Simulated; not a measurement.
# One crystal, many levels of theory: ZnPS3 (C2/m)

What gap does each level of theory give for ZnPS3 (C2/m), and in what time?

Method: density functionals, hybrids and G0W0, plane waves, PAW.

### Step 1. Set-up

It takes space group C2/m (No. 12, monoclinic). The conventional cell has a = 5.848 Å, b = 10.137 Å, c = 6.591 Å, α = 90.00°, β = 107.04°, γ = 90.00°. Nearest to Zn lie 6 S at 2.50 to 2.51 Å. Nearest to P lie 3 S at 2.03 Å and 1 P at 2.19 Å. Nearest to S lie 1 P at 2.03 Å and 2 Zn at 2.50 Å. Nearest to S lie 1 P at 2.03 Å and 2 Zn at 2.51 Å. Farther neighbours and most contacts between anions are not listed.

The structure was relaxed with LDA. The runs that relaxed it are not among those shown. The default PAW set here is soft_2. Its files were made with PBE.

### Step 2. LDA on the 6×6×4 mesh

Levels along a band path and on the mesh show where this functional puts the band edges.

This step: DFT, LDA, plane waves, PAW.

Contents of input.yaml:

```yaml
crystal:
  lattice:
    - [2.9241439516, -5.0686337764, 0.0002131003]
    - [2.9241439516, 5.0686337764, 0.0002131003]
    - [-1.9314010456, 0.0, 6.30138264]
  atoms:
    - { symbol: Zn, position: [0.6674819479, 0.3325180521, 0.0] }
    - { symbol: Zn, position: [0.3325180521, 0.6674819479, 0.0] }
    - { symbol: P, position: [0.9420357264, 0.9420357264, 0.8265338672] }
    - { symbol: P, position: [0.0579642736, 0.0579642736, 0.1734661328] }
    - { symbol: S, position: [0.5801548021, 0.9164201668, 0.7487598531] }
    - { symbol: S, position: [0.0835798332, 0.4198451979, 0.2512401469] }
    - { symbol: S, position: [0.7465943414, 0.7465943414, 0.2505942246] }
    - { symbol: S, position: [0.2534056586, 0.2534056586, 0.7494057754] }
    - { symbol: S, position: [0.4198451979, 0.0835798332, 0.2512401469] }
    - { symbol: S, position: [0.9164201668, 0.5801548021, 0.7487598531] }
kpoints:
  mp_grid: { grid: [6, 6, 4] }
  band_path:
    path:
      - [[0.0, 0.0, 0.0], [-0.5, 0.5, 0.0], [-0.5, 0.5, 0.5], [0.0, 0.0, 0.5], [0.0, 0.0, 0.0]]
      - [[-0.5, 0.0, 0.5], [0.0, 0.0, 0.0], [-0.5, 0.0, 0.0]]
    npoints: 10
hamiltonian:
  xc: lda
scf:
  occupations: { method: fermi_dirac, width: 0.02 }
  n_extra_bands: 7
output:
  eigenvalues: true
  forces: true
  stress: true
  write_density: true
  write_potential: true
  elf: true
  volumetric_format: npy
```

Command:

```console
> dft run input.yaml --threads 8 --pin off --max-ram 55296MiB --backend cuda --events-out ev --progress --plain --runs-dir out --devices 1 --max-vram 24GiB
```

Numbers of over 12 decimals in the logs are rounded to 6 here.

Output:

```text
scf.n_extra_bands = 7 over 35 filled bands (N_el = 70.0): the run solves 42 bands
GPUs: using 1 of 1 available (devices: 1).
Engine: dft, x86_64-unknown-linux-gnu
Pseudopotentials: kind: paw
Pseudopotential: Zn, paw, valence charge 12, recommended cutoff 420 eV (normal), Zn.paw
Pseudopotential: P, paw, valence charge 5, recommended cutoff 420 eV (normal), P.paw
Pseudopotential: S, paw, valence charge 6, recommended cutoff 420 eV (normal), S.paw
Functional definition: SPW92
  exchange = slater_x
  correlation = pw_c
device memory: the entry about to start is reckoned to put 5.2 GiB on a device that reports 78.6 GiB free (of which the cap on the GPU budget leaves the run 24.0 GiB)
GPU FFT provider: cuFFT
GPU libraries: cuBLAS 13.8.2, cuFFT 12.4.0, cuSOLVER 12.3.4
Crystal: 10 atoms, lattice volume = 186.795 Å³
Basis set: ecut = 420 eV, 3641 PW (Γ)
Bands: 42, of which v1, the nominal top of the filled ones, is band 35 counted from 1 (34 counted from 0)
Symmetry: 4 space group operations
Space group: C2/m (ITA 12), of the structure as read, at distance tolerance 5.7e-5 Å
k-points: 47 of 144
Non-local potential: Zn, projectors of the file, l = 0: 2, l = 1: 2, l = 2: 3, l = 3: 1
Non-local potential: P, projectors of the file, l = 0: 2, l = 1: 2, l = 2: 2
Non-local potential: S, projectors of the file, l = 0: 2, l = 1: 2, l = 2: 2
PAW form: soft (Blöchl's): semilocal exchange-correlation on the pseudo side does not see the compensation charge
PAW frozen core: Zn, regenerated for the run's functional, and the local potential with it (the file was generated under x = pbe(κ = 0.804, μ = 0.219515), c = pbe(β = 0.066725))
PAW frozen core: P, regenerated for the run's functional, and the local potential with it (the file was generated under x = pbe(κ = 0.804, μ = 0.219515), c = pbe(β = 0.066725))
PAW frozen core: S, regenerated for the run's functional, and the local potential with it (the file was generated under x = pbe(κ = 0.804, μ = 0.219515), c = pbe(β = 0.066725))
PAW one-centre angular grid: Zn, 590 points (default); XC on 64 Gauss nodes
PAW one-centre angular grid: P, 110 points (default); XC on 64 Gauss nodes
PAW one-centre angular grid: S, 110 points (default); XC on 64 Gauss nodes
Initial density: superposition of atomic densities (neutral atoms: chi_scale 0, normalization atom), corrected by the library's trained network
Initial wavefunctions: pseudopotential atomic-orbital guess
GPU buffer pool allocated for 72000 grid points (all kernels)
GPU transforms: local potential and band sums: pruned to the plane-wave sphere, on 40×40×45
Functional: x = slater, c = lda
SCF iter   1: F=—  HF=-13165.905130 eV  |F-HF|=—  |Δ(HF+E_count)|=         —  Δρ=6.30e-3  dr2=5.98e-2  ethr=1.77e-3  ⟨swp⟩=11.3  Hψ=11471  notcnv=0
preconditioner: auto → Resta (q_TF=auto, 2.317 Å⁻¹)  ε∞=6.6  [insulator: Δε(μ)=1.940 eV  Ē_g=9.609 eV  σ=0.020 eV  W_gap=1.00  n_scr=38 (ndim 8)  ℏωp=22.7 eV  f_vac=0.015  D(μ)=0.00/eV (n_scr^D=0)  ε∞_Penn≈6.6]
SCF iter   2: F=—  HF=-13165.890860 eV  |F-HF|=—  |Δ(HF+E_count)|=   1.43e-2  Δρ=3.18e-3  dr2=1.69e-2  ethr=8.54e-5  ⟨swp⟩=2.1  Hψ=3784  notcnv=0  defer=118
SCF iter   3: F=—  HF=-13165.888212 eV  |F-HF|=—  |Δ(HF+E_count)|=   2.65e-3  Δρ=1.86e-3  dr2=3.85e-3  ethr=2.41e-5  ⟨swp⟩=2.9  Hψ=3415  notcnv=0  defer=141
SCF iter   4: F=—  HF=-13165.886165 eV  |F-HF|=—  |Δ(HF+E_count)|=   2.05e-3  Δρ=3.31e-4  dr2=3.14e-4  ethr=5.49e-6  ⟨swp⟩=2.0  Hψ=3288  notcnv=0  defer=141
SCF iter   5: F=—  HF=-13165.886167 eV  |F-HF|=—  |Δ(HF+E_count)|=   2.16e-6  Δρ=1.40e-4  dr2=5.24e-5  ethr=4.48e-7  ⟨swp⟩=2.5  Hψ=3807  notcnv=0  defer=93
SCF iter   6: F=—  HF=-13165.886085 eV  |F-HF|=—  |Δ(HF+E_count)|=   8.15e-5  Δρ=4.64e-5  dr2=7.05e-6  ethr=7.48e-8  ⟨swp⟩=2.0  Hψ=3088  notcnv=0  defer=93
SCF iter   7: F=—  HF=-13165.886086 eV  |F-HF|=—  |Δ(HF+E_count)|=   1.25e-6  Δρ=9.50e-6  dr2=2.41e-7  ethr=1.01e-8  ⟨swp⟩=2.4  Hψ=3428  notcnv=0  defer=93
SCF iter   8: F=-13165.886087 eV  HF=-13165.886087 eV  |F-HF|=1.19e-8  |Δ(HF+E_count)|=   9.61e-8  Δρ=2.66e-6  dr2=2.22e-8  ethr=1.43e-10  ⟨swp⟩=16.8  Hψ=18353  notcnv=0
SCF 1 converged in 8 iterations: F = -13165.886087 eV  dr2 = 2.22e-8
  Residual-converged pass: ⟨swp⟩=1.0  Hψ=2162  notcnv=0  max |occ|·‖R‖ = 7.1e-9 eV (tolerance 1.0e-8 eV)  dr2=2.22e-8  dr2_onsite=1.32e-9  max |Δocc| = 0.0e0
[...]
device memory: the entry about to start is reckoned to put 5.3 GiB on a device that reports 78.6 GiB free (of which the cap on the GPU budget leaves the run 24.0 GiB)
NSCF: frozen V_eff on 62 k-points, pencils in batches of 32, up to order 188
SCF converged after 8 iterations
Free energy (F): -13165.886087 eV
Harris-Foulkes:  -13165.886087 eV  (|F-HF|=1.19e-8)
Internal energy: -13165.886087 eV  (E = F + TS)
E sigma→0 (E₀):  -13165.886087 eV
Fermi energy:    7.315474 eV
--- Per-component energies (eV) ---
  E_band       = 7.333246
  E_kinetic    = 1057.398839
  E_local      = -5443.554769  (includes V_loc(G=0)·N_el)
  E_nonlocal   = 1485.180130
  E_hartree    = 2260.320746
  E_xc         = -973.565199
  E_vxc        = -758.792547  (∫ρ·V_xc dr)
  E_paw        = -8009.912722  (= ΣΔE_a)
  E_vpaw       = -853.535810  (= ΣTr[D̂ρ^β])
  E_aug_tail   = -0.000723  (compensation charges beyond the density's cutoff)
  E_ewald      = -3546.020558
  E_core_change = 4.268171  (= ΣΔE_core)
  E_smearing   = -0.000000  (= −TS)
  E_closure    = -0.000000  (closes the sum)
  Σ components = -13165.886087   (vs F -13165.886087, Δ=0.00e0)
--- Forces (eV/Å), atoms counted from 1 ---
  atom   1  Zn    -0.00000000     0.00336029     0.00000000
  atom   2  Zn     0.00000000    -0.00336029    -0.00000000
  atom   3  P     -0.00429885     0.00000000    -0.00364675
  atom   4  P      0.00429885    -0.00000000     0.00364675
  atom   5  S      0.00196449     0.00524689    -0.00338139
  atom   6  S     -0.00196449     0.00524689     0.00338139
  atom   7  S     -0.00046759     0.00000000     0.00070763
  atom   8  S      0.00046759    -0.00000000    -0.00070763
  atom   9  S     -0.00196449    -0.00524689     0.00338139
  atom  10  S      0.00196449    -0.00524689    -0.00338139
  max |Σ_I F_I| component: 0.00e0 eV/Å
--- Stress (GPa, compression-positive) ---
        0.025608      -0.000000      -0.004258
       -0.000000      -0.009920       0.000000
       -0.004258       0.000000      -0.012970
  P = ⅓ Tr σ = 0.0009 GPa (0.009 kbar)
--- Band table (eV; the first three rows and the last of 47) ---
  k-point 0: bands = [... 31 lower, 5.2864, 5.3716, 5.7874, 5.8382, 8.2936, 9.4092, 9.5147, 9.8313, ... 3 higher]
  k-point 1: bands = [... 31 lower, 5.2866, 5.2873, 5.8428, 5.8565, 8.5700, 9.4551, 9.8115, 9.8369, ... 3 higher]
  k-point 2: bands = [... 31 lower, 5.2191, 5.2978, 5.8544, 5.9189, 8.7757, 9.4020, 9.6527, 9.7602, ... 3 higher]
  k-point 46: bands = [... 31 lower, 4.4778, 5.2274, 5.6937, 5.7916, 8.9628, 9.1378, 9.4834, 9.7070, ... 3 higher]
```

Elapsed: 2.4 s, on 1 × NVIDIA H100 80GB HBM3 with 8 threads of AMD EPYC 7R13 (Zen 3), shared host; peak memory 1.1 GiB; 4.4 s of CPU time.

Reading the cycles: dr2 is the Hartree energy of the density residual (eV), the measure of convergence; HF is the Harris–Foulkes estimate of the energy, which meets the free energy F at convergence.

This step gave:

| Quantity | Value |
| --- | --- |
| pressure | 9.06e-4 GPa |
| filled bands | 35 |
| gap | 1.981 eV |
| valence top at | k = (0.333, 0.333, -0.500) |
| conduction bottom at | Γ |
| least direct gap | 2.223 eV |

Over mesh and path the gap is 1.981 eV, from k = (0.333, 0.333, -0.500) to k = Γ. The least direct gap found is 2.223 eV, at k = (0.333, 0.333, 0.250).

### Step 3. r2SCAN on the 6×6×4 mesh

r2SCAN is a meta-GGA: it depends on the kinetic-energy density as well as on the density and its gradient.

This step: DFT, r2SCAN, plane waves, PAW.

input.yaml: that of step 2 with these lines changed.

```diff
@@ -20,9 +20,15 @@
     path:
-      - [[0.0, 0.0, 0.0], [-0.5, 0.5, 0.0], [-0.5, 0.5, 0.5], [0.0, 0.0, 0.5], [0.0, 0.0, 0.0]]
-      - [[-0.5, 0.0, 0.5], [0.0, 0.0, 0.0], [-0.5, 0.0, 0.0]]
-    npoints: 10
+      - [0.0, 0.0, 0.0]
+      - [-0.5, 0.5, 0.0]
+      - [-0.5, 0.5, 0.5]
+      - [0.0, 0.0, 0.5]
+      - [-0.5, 0.0, 0.5]
+      - [-0.5, 0.0, 0.0]
+      - [0.3333333333, 0.3333333333, -0.5]
+      - [0.3333333333, 0.3333333333, 0.25]
+    npoints: 1
 hamiltonian:
-  xc: lda
+  xc: r2scan
 scf:
-  occupations: { method: fermi_dirac, width: 0.02 }
+  occupations: { method: fixed }
   n_extra_bands: 7
```

Output:

```text
[...]
GPUs: using 1 of 1 available (devices: 1).
[...]
GPU FFT provider: cuFFT
GPU libraries: cuBLAS 13.8.2, cuFFT 12.4.0, cuSOLVER 12.3.4
Crystal: 10 atoms, lattice volume = 186.795 Å³
Basis set: ecut = 500 eV, 4747 PW (Γ), exchange–correlation on 180×180×200 points (64 copies of the dense FFT grid, shifted against one another)
Bands: 42, of which v1, the nominal top of the filled ones, is band 35 counted from 1 (34 counted from 0)
Symmetry: 4 space group operations
[...]
k-points: 47 of 144
[...]
GPU buffer pool allocated for 101250 grid points (all kernels)
[...]
SCF iter   1: F=—  HF=-13609.549177 eV  |F-HF|=—  |Δ(HF+E_count)|=         —  Δρ=1.12e-2  dr2=1.70e-1  dr2_τ=1.25e-1  ethr=1.77e-3  ⟨swp⟩=5.3  Hψ=8898  notcnv=0  defer=171
[...]
atom   5  S      0.12054463    -0.19993424    -0.13073516
  atom   6  S     -0.12054463    -0.19993424     0.13073516
  atom   7  S      0.23244300     0.00000000     0.11931958
  atom   8  S     -0.23244300    -0.00000000    -0.11931958
  atom   9  S     -0.12054463     0.19993424     0.13073516
  atom  10  S      0.12054463     0.19993424    -0.13073516
  max |Σ_I F_I| component: 2.78e-17 eV/Å
--- Stress (GPa, compression-positive) ---
        3.862954      -0.000000      -0.019303
       -0.000000       3.811250       0.000000
       -0.019302       0.000000       3.525962
  P = ⅓ Tr σ = 3.7334 GPa (37.334 kbar)
--- Band table (eV; the first three rows and the last of 47) ---
  k-point 0: bands = [... 31 lower, 5.2435, 5.3282, 5.7544, 5.8001, 8.9889, 10.0224, 10.0244, 10.3110, ... 3 higher]
  k-point 1: bands = [... 31 lower, 5.2427, 5.2455, 5.8078, 5.8217, 9.1899, 10.0960, 10.2819, 10.2971, ... 3 higher]
  k-point 2: bands = [... 31 lower, 5.1775, 5.2523, 5.8213, 5.8828, 9.3476, 9.9574, 10.2171, 10.3428, ... 3 higher]
  k-point 46: bands = [... 31 lower, 4.4167, 5.2152, 5.6889, 5.7686, 9.5059, 9.6382, 9.9649, 10.1757, ... 3 higher]
[key lines of the parts left out:]
SCF converged after 8 iterations
Free energy (F): -13609.601061 eV
Fermi energy:    6.284086 eV
```

It took 2.8 s on 1 × NVIDIA H100 80GB HBM3 with 8 threads; peak memory 1.4 GiB; 6.3 s of CPU time.

This step gave:

| Property | Result |
| --- | --- |
| pressure | 3.733 GPa |
| gap | 2.705 eV |
| valence top at | k = (0.333, 0.333, -0.500) |
| conduction bottom at | Γ |
| least direct gap | 2.737 eV |

Over mesh and listed points the gap is 2.705 eV, from k = (0.333, 0.333, -0.500) to k = Γ. The least direct gap found is 2.737 eV, at k = (0.333, 0.333, -0.500). r2SCAN against LDA: 2.705 − 1.981 = +0.724 eV. The runs also differ in plane-wave cutoff (420 eV and 500 eV), so how much of this comes from the functional alone is not known.

### Step 4. HSE06 on the 4×4×2 mesh

HSE06 mixes in a quarter of exact exchange at short range.

This step: DFT, HSE06, plane waves, PAW.

input.yaml: that of step 3 with these lines changed.

```diff
@@ -17,3 +17,3 @@
 kpoints:
-  mp_grid: { grid: [6, 6, 4] }
+  mp_grid: { grid: [4, 4, 2] }
   band_path:
@@ -30,3 +30,3 @@
 hamiltonian:
-  xc: r2scan
+  xc: hse06
 scf:
@@ -36,4 +36,2 @@
   eigenvalues: true
-  forces: true
-  stress: true
   write_density: true
```

Output:

```text
[...]
GPUs: using 1 of 1 available (devices: 1).
[...]
davidson cushion auto → on  (no smearing: the cushion is to keep the highest requested band from converging to the state above it; pin scf.eigensolver.cushion to override)
concurrent solve slots: 7 of 8 are kept, ahead of what memory takes: no pass of the eigensolver takes more rounds on 7
[...]
GPU FFT provider: cuFFT
GPU libraries: cuBLAS 13.8.2, cuFFT 12.4.0, cuSOLVER 12.3.4
[...]
Fermi energy:    5.676110 eV
[...]
--- Band table (eV; the first three rows and the last of 14) ---
  k-point 0: bands = [... 31 lower, 4.8353, 4.9121, 5.3243, 5.3706, 9.2170, 10.3085, 10.3516, 10.6105, ... 3 higher]
  k-point 1: bands = [... 31 lower, 4.7619, 4.8248, 5.3980, 5.4620, 9.6333, 10.2447, 10.5170, 10.6961, ... 3 higher]
  k-point 2: bands = [... 31 lower, 4.6342, 4.7693, 4.9078, 5.1501, 9.9577, 10.3292, 10.5914, 10.7491, ... 3 higher]
  k-point 13: bands = [... 31 lower, 3.9038, 4.7520, 5.2777, 5.3073, 9.7872, 9.9452, 10.3208, 10.4846, ... 3 higher]
[key lines of the parts left out:]
Free energy (F): -13570.051526 eV
```

It took 9.5 s on 1 × NVIDIA H100 80GB HBM3 with 8 threads; peak memory 1.5 GiB; 40 s of CPU time.

Numbers from this step:

```
gap                     : 3.366 eV
valence top at          : k = (0.333, 0.333, -0.500)
conduction bottom at    : Γ
least direct gap        : 3.426 eV
exact-exchange fraction : 0.25
```

Over mesh and listed points the gap is 3.366 eV, from k = (0.333, 0.333, -0.500) to k = Γ. The least direct gap found is 3.426 eV, at k = (0.333, 0.333, -0.500). On the 4×4×2 mesh alone the same run gives 3.541 eV, so that mesh misses an edge of HSE06: 3.541 − 3.366 = +0.175 eV. HSE06 against LDA: 3.366 − 1.981 = +1.385 eV. The runs also differ in mesh (6×6×4 and 4×4×2), so how much of this comes from the functional alone is not known.

### Step 5. PBE0 on the 4×4×2 mesh

PBE0 mixes in a quarter of exact exchange at all distances.

This step: DFT, PBE0, plane waves, PAW.

input.yaml: that of step 4 with these lines changed.

```diff
@@ -30,3 +30,3 @@
 hamiltonian:
-  xc: hse06
+  xc: pbe0
 scf:
@@ -36,5 +36 @@
   eigenvalues: true
-  write_density: true
-  write_potential: true
-  elf: true
-  volumetric_format: npy
```

Output:

```text
[...]
GPUs: using 1 of 1 available (devices: 1).
[...]
GPU FFT provider: cuFFT
GPU libraries: cuBLAS 13.8.2, cuFFT 12.4.0, cuSOLVER 12.3.4
Crystal: 10 atoms, lattice volume = 186.795 Å³
Basis set: ecut = 420 eV, 3641 PW (Γ)
Bands: 42, of which v1, the nominal top of the filled ones, is band 35 counted from 1 (34 counted from 0)
Symmetry: 4 space group operations
[...]
k-points: 14 of 32
[...]
Fermi energy:    5.306184 eV
[...]
--- Band table (eV; the first three rows and the last of 14) ---
  k-point 0: bands = [... 31 lower, 4.4597, 4.5354, 4.9561, 5.0032, 9.5433, 10.6572, 10.7042, 10.9695, ... 3 higher]
  k-point 1: bands = [... 31 lower, 4.3846, 4.4458, 5.0299, 5.0953, 9.9724, 10.5954, 10.8689, 11.0506, ... 3 higher]
  k-point 2: bands = [... 31 lower, 4.2496, 4.3877, 4.5256, 4.7777, 10.3090, 10.6823, 10.9527, 11.1021, ... 3 higher]
  k-point 13: bands = [... 31 lower, 3.5100, 4.3684, 4.9069, 4.9294, 10.1352, 10.3016, 10.6832, 10.8395, ... 3 higher]
[key lines of the parts left out:]
Free energy (F): -13571.729868 eV
```

It took 8.9 s on 1 × NVIDIA H100 80GB HBM3 with 8 threads; peak memory 1.4 GiB.

This step gave:

```
gap                     : 4.053 eV
valence top at          : k = (0.333, 0.333, -0.500)
conduction bottom at    : Γ
least direct gap        : 4.137 eV
exact-exchange fraction : 0.25
```

Over mesh and listed points the gap is 4.053 eV, from k = (0.333, 0.333, -0.500) to k = Γ. The least direct gap found is 4.137 eV, at k = (0.333, 0.333, -0.500). On the 4×4×2 mesh alone the same run gives 4.237 eV, so that mesh misses an edge of PBE0: 4.237 − 4.053 = +0.184 eV. PBE0 against HSE06: 4.053 − 3.366 = +0.687 eV, with the same mesh, files and cutoff, and both edges at the same k points.

### Step 6. G0W0@LDA, 4×4×2 mesh, 779 empty bands, screening to 150 eV

G0W0 replaces the xc potential by a self-energy built once from the orbitals of the start. Levels are corrected in the window of bands that the input names, at points of the mesh.

This step: G0W0 on LDA, plane waves, PAW.

input.yaml: that of step 5 with these lines changed.

```diff
@@ -18,19 +18,11 @@
   mp_grid: { grid: [4, 4, 2] }
-  band_path:
-    path:
-      - [0.0, 0.0, 0.0]
-      - [-0.5, 0.5, 0.0]
-      - [-0.5, 0.5, 0.5]
-      - [0.0, 0.0, 0.5]
-      - [-0.5, 0.0, 0.5]
-      - [-0.5, 0.0, 0.0]
-      - [0.3333333333, 0.3333333333, -0.5]
-      - [0.3333333333, 0.3333333333, 0.25]
-    npoints: 1
 hamiltonian:
-  xc: pbe0
+  xc: lda
 scf:
   occupations: { method: fixed }
-  n_extra_bands: 7
-output:
-  eigenvalues: true
+gw:
+  n_empty_bands: 779
+  ecut_chi: 150.0
+  qp_bands: [v3, c3]
+  qp_kpoints: band_edges
+  screening: { model: contour_deformation }
```

Output:

```text
GPUs: using 1 of 1 available (devices: 1).
[...]
GPU FFT provider: cuFFT
GPU libraries: cuBLAS 13.8.2, cuFFT 12.4.0, cuSOLVER 12.3.4
Crystal: 10 atoms, lattice volume = 186.795 Å³
Basis set: ecut = 420 eV, 3641 PW (Γ)
Bands: 45, of which v1, the nominal top of the filled ones, is band 35 counted from 1 (34 counted from 0)
Symmetry: 4 space group operations
[...]
k-points: 14 of 32
[...]
1    34      5.8546   -20.3892     2.0493   -17.7286  0.7578     5.2383     5.2433  root
[...]
13    35      5.7913   -20.2522     2.2718   -17.3322  0.7530     5.1370     5.1431  root
    13    36      8.9631    -9.5346    -4.2720   -14.4118  0.7829     9.5725     9.5683  root
    13    37      9.1380    -9.7301    -4.3954   -14.7390  0.7696     9.7567     9.7515  root
    13    38      9.4836   -10.3858    -4.5902   -15.6099  0.7618    10.1239    10.1175  root
[key lines of the parts left out:]
SCF converged after 8 iterations
Free energy (F): -13165.879163 eV
Fermi energy:    6.148090 eV
```

Run time: 19 s. Hardware: 1 × NVIDIA H100 80GB HBM3 with 8 threads; peak memory 3.1 GiB.

Numbers from this step:

| Item | Value |
| --- | --- |
| bands summed | 814 |
| RPA ε∞ on this mesh (eigenvalues) | 5.077, 8.217, 8.239 |
| plane waves in the screening matrix | 789 |
| G0W0 gap over the corrected points | 3.405 eV |
| k of the valence top | -0.5, -0.5, 0 |
| k of the conduction bottom | 0, 0, 0 |
| starting gap on the mesh | 2.146 eV |
| Z at the valence top | 0.7556 |
| Z at the conduction bottom | 0.7830 |
| least direct G0W0 gap over the corrected points | 3.622 eV |

Over 13 of 14 irreducible mesh points the G0W0 gap is 3.405 eV, from k = (-0.500, -0.500, 0.000) to k = Γ. The LDA gap of this run on the mesh is 2.146 eV. The two states that bound the G0W0 gap lie that far apart at the start, so the correction of the gap is 3.405 − 2.146 = +1.259 eV.

(Part 1 of 2 ends here.)

[Paths, hosts, dates, memory and timing lines, banners, echoed tables and standing remarks are left out of the program output.]

[Logs are printed without paths, hosts, clocks, repeated set-up lines and the standing remarks that a program may print on its own settings, such as how far it seeks lower states.]

[Runs of the session that timed out or met a known fault of the program may be left out.]

[Cells called generated may have been cut or substituted from an entry of the Crystallography Open Database or the Materials Project.]

[Hosts, paths, dates, database ids (printed as entryN), source tags and the programs' standing remarks are cut or masked in the printed files.]

[Where an RPA ε∞ is given, it is that of the G0W0 mesh and is not shown converged in it. Names of k-points follow the symmetry that the program found, which can be lower than the space group named. Band edges on a path are those of the sampled points; other points can move an edge, and change direct to indirect where valleys lie close.]

[Hybrid gaps are those of their k-mesh and are not shown converged in it.]
